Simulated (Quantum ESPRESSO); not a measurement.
# SrFeO3: energy against a fixed spin moment, part 2 of 2

Wanted: E(M) for SrFeO3 from a parallel start.

Quantum ESPRESSO 7.5; PBE with U = 5.62 eV on Fe d (ortho-atomic projectors); plane waves with GBRV 1.5 PBE potentials, no spin-orbit coupling.

So far, absolute magnetization (μB): step 2 (the free run) 4.41; step 3 (moment fixed at 0 μB) 0.31.

## (4) Moment fixed at 0.56 μB

File pw.in:

```
&CONTROL
  calculation = 'scf'
  prefix = 'pwscf'
  outdir = './tmp'
  pseudo_dir = './pseudo'
  disk_io = 'nowf'
  tprnfor = .true.
  tstress = .true.
/
&SYSTEM
  ibrav = 0
  celldm(1) = 8
  nat = 5
  ntyp = 3
  ecutwfc = 40
  ecutrho = 280
  nbnd = 34
  occupations = 'smearing'
  smearing = 'fd'
  degauss = 0.00999582
  nspin = 2
  starting_magnetization(1) = 0
  starting_magnetization(2) = 0.035
  starting_magnetization(3) = 0
  tot_magnetization = 0.56
/
&ELECTRONS
  conv_thr = 1d-08
  electron_maxstep = 150
  mixing_beta = 0.3
/
ATOMIC_SPECIES
Sr     87.6200 sr_pbe_v1.uspp.F.UPF
Fe     55.8450 fe_pbe_v1.5.uspp.F.UPF
O      15.9990 o_pbe_v1.2.uspp.F.UPF
CELL_PARAMETERS alat
   0.9044261814408    0.0000000000000    0.0000000000000
   0.0000000000000    0.9044261814408    0.0000000000000
   0.0000000000000    0.0000000000000    0.9044261814408
ATOMIC_POSITIONS crystal
Sr      0.0000000000    0.0000000000    0.0000000000
Fe      0.5000000000    0.5000000000    0.5000000000
O       0.0000000000    0.5000000000    0.5000000000
O       0.5000000000    0.0000000000    0.5000000000
O       0.5000000000    0.5000000000    0.0000000000
K_POINTS automatic
6 6 6 0 0 0
HUBBARD {ortho-atomic}
U Fe-3d 5.6200
```

Run with:

```bash
$ OMP_NUM_THREADS=1 mpirun -n 2 pw.x -nk 2 -in pw.in > pw.out
```

The program printed:

```text
     [... lines left out ...]
Program PWSCF v.7.5 starts
     [... lines left out ...]
     number of atoms/cell      =            5
     [... lines left out ...]
     number of electrons       =        44.00 (up:  22.28, down:  21.72)
     number of Kohn-Sham states=           34
     kinetic-energy cutoff     =      40.0000  Ry
     charge density cutoff     =     280.0000  Ry
     scf convergence threshold =      1.0E-08
     [... lines left out ...]
     48 Sym. Ops., with inversion, found
     [... lines left out ...]
     number of k points=    20  Fermi-Dirac smearing, width (Ry)=  0.0100
     [... lines left out ...]
     iteration # 15     ecut=    40.00 Ry     beta= 0.30
     [... lines left out ...]
     Magnetic moment per site  (integrated on atomic sphere of radius R)
     atom   1 (R=0.264)  charge=  7.5338  magn=  0.0081
     atom   2 (R=0.187)  charge= 12.9169  magn=  0.8054
     atom   3 (R=0.187)  charge=  5.2506  magn= -0.0961
     atom   4 (R=0.187)  charge=  5.2506  magn= -0.0961
     atom   5 (R=0.187)  charge=  5.2506  magn= -0.0961
     [... lines left out ...]
     Tr[ns(  2)] (up, down, total) =   3.48384  2.61773  6.10157
     [... lines left out ...]
     the spin up/dw Fermi energies are    10.0164   10.7598 ev
!    total energy              =    -417.25903377 Ry
     estimated scf accuracy    <          7.3E-10 Ry
     smearing contrib. (-TS)   =      -0.02564600 Ry
     [... lines left out ...]
     total magnetization       =     0.56 Bohr mag/cell
     absolute magnetization    =     1.22 Bohr mag/cell
     convergence has been achieved in  15 iterations
     [... lines left out ...]
     Total force =     0.000000     Total SCF correction =     0.000000
     [... lines left out ...]
          total   stress  (Ry/bohr**3)                   (kbar)     P=       15.80
     [... lines left out ...]
```

Elapsed: 56 s, on 2 MPI ranks of AMD EPYC 7R43, shared host; peak memory 0.31 GiB.

Spin moment in the atom's sphere by atom:

```csv
atom,spin moment in the atom's sphere (μB)
Sr1,0.008
Fe2,0.805
O3,-0.096
O4,-0.096
O5,-0.096
```

Read from the output:

```
magnetization                                 : 0.56 μB
absolute magnetization                        : 1.219 μB
half the difference of the two Fermi energies : -371.7 meV
```

## (5) Moment fixed at 1.119 μB

pw.in, as its differences from that of step 4:

```diff
@@ -16,3 +16,3 @@
   ecutrho = 280
-  nbnd = 34
+  nbnd = 35
   occupations = 'smearing'
@@ -22,5 +22,5 @@
   starting_magnetization(1) = 0
-  starting_magnetization(2) = 0.035
+  starting_magnetization(2) = 0.0699
   starting_magnetization(3) = 0
-  tot_magnetization = 0.56
+  tot_magnetization = 1.119
 /
```

The program printed:

```text
     [... lines left out ...]
Program PWSCF v.7.5 starts
     [... lines left out ...]
     number of atoms/cell      =            5
     [... lines left out ...]
     number of electrons       =        44.00 (up:  22.56, down:  21.44)
     number of Kohn-Sham states=           35
     kinetic-energy cutoff     =      40.0000  Ry
     charge density cutoff     =     280.0000  Ry
     scf convergence threshold =      1.0E-08
     [... lines left out ...]
     48 Sym. Ops., with inversion, found
     [... lines left out ...]
     number of k points=    20  Fermi-Dirac smearing, width (Ry)=  0.0100
     [... lines left out ...]
     iteration # 15     ecut=    40.00 Ry     beta= 0.30
     [... lines left out ...]
     Magnetic moment per site  (integrated on atomic sphere of radius R)
     atom   1 (R=0.264)  charge=  7.5348  magn=  0.0102
     atom   2 (R=0.187)  charge= 12.8954  magn=  1.1190
     atom   3 (R=0.187)  charge=  5.2555  magn= -0.0317
     atom   4 (R=0.187)  charge=  5.2555  magn= -0.0317
     atom   5 (R=0.187)  charge=  5.2555  magn= -0.0317
     [... lines left out ...]
     Tr[ns(  2)] (up, down, total) =   3.63046  2.43212  6.06258
     [... lines left out ...]
     the spin up/dw Fermi energies are    10.0199   10.8815 ev
!    total energy              =    -417.27588279 Ry
     estimated scf accuracy    <          3.6E-09 Ry
     smearing contrib. (-TS)   =      -0.02092489 Ry
     [... lines left out ...]
     total magnetization       =     1.12 Bohr mag/cell
     absolute magnetization    =     1.43 Bohr mag/cell
     convergence has been achieved in  15 iterations
     [... lines left out ...]
     Total force =     0.000000     Total SCF correction =     0.000000
     [... lines left out ...]
          total   stress  (Ry/bohr**3)                   (kbar)     P=        1.53
     [... lines left out ...]
```

The job ended after 52 s (2 MPI ranks; peak memory 0.32 GiB).

Read from the output:

```
magnetization                                 : 1.119 μB
absolute magnetization                        : 1.429 μB
half the difference of the two Fermi energies : -430.8 meV
largest moment                                : 1.119 μB
```

## (6) E(M)

The runs not shown differ in the target, the start and the number of states alone. The point at 4.15 μB is the free run, entered with slope zero.

Table of energy over the lowest by total spin moment:

```csv
total spin moment (μB a cell),energy over the lowest (meV a cell)
0.00,2827
0.56,2677
1.12,2448
1.68,2195
2.24,1661
2.80,1095
3.36,559
3.92,65.6
4.15,0
4.48,36.0
5.04,270
5.60,696
```

The dE/dM by total spin moment:

```csv
total spin moment (μB a cell),dE/dM (meV/μB)
0.00,-63.7
0.56,-372
1.12,-431
1.68,-636
2.24,-1056
2.80,-965
3.36,-950
3.92,-725
4.15,0
4.48,208
5.04,615
5.60,913
```

The largest site moment by total spin moment:

```csv
total spin moment (μB a cell),largest site moment (μB)
0.00,0.138
0.56,0.805
1.12,1.12
1.68,1.80
2.24,2.60
2.80,2.95
3.36,3.30
3.92,3.58
4.15,3.63
4.48,3.67
5.04,3.77
5.60,3.88
```

## (7) What came out

```yaml
moment_of_the_free_run: 4.15 μB a cell
energy_at_zero_total_moment_compensated: 2827 meV a cell over the lowest
delta_e_delta_m2_from_the_lowest_point_to_4p48_and_to_3p92_mu_b: 328 and 1265 meV/μB²
```

In words: At zero total moment the cell is still polarised: the largest site moment is 0.14 μB and the absolute magnetization 0.31 μB. The points show one minimum alone. The cell holds one seeded atom, so opposed orders, which may lie lower, cannot form in it. Energies are free energies at an electronic temperature of 1580 K, which lowers moments and differences where the moments are itinerant. The smearing term is large for its width, so states at the Fermi level are partly filled: at this level the cell is a metal or has a gap of a few widths at most.

[Logs and program files are shortened in this print: banners, set-up blocks, solver, clock and traceback lines can be left out without a mark of their own.]

[Logs are printed without paths, hosts, clocks, repeated set-up lines and the standing remarks that a program may print on its own settings, such as how far it seeks lower states.]

[Hosts, paths, dates, database ids (printed as entryN), source tags and the programs' standing remarks are cut or masked in the printed files.]

[Where a cell is said to come from a database of computed structures, the database is the Materials Project.]
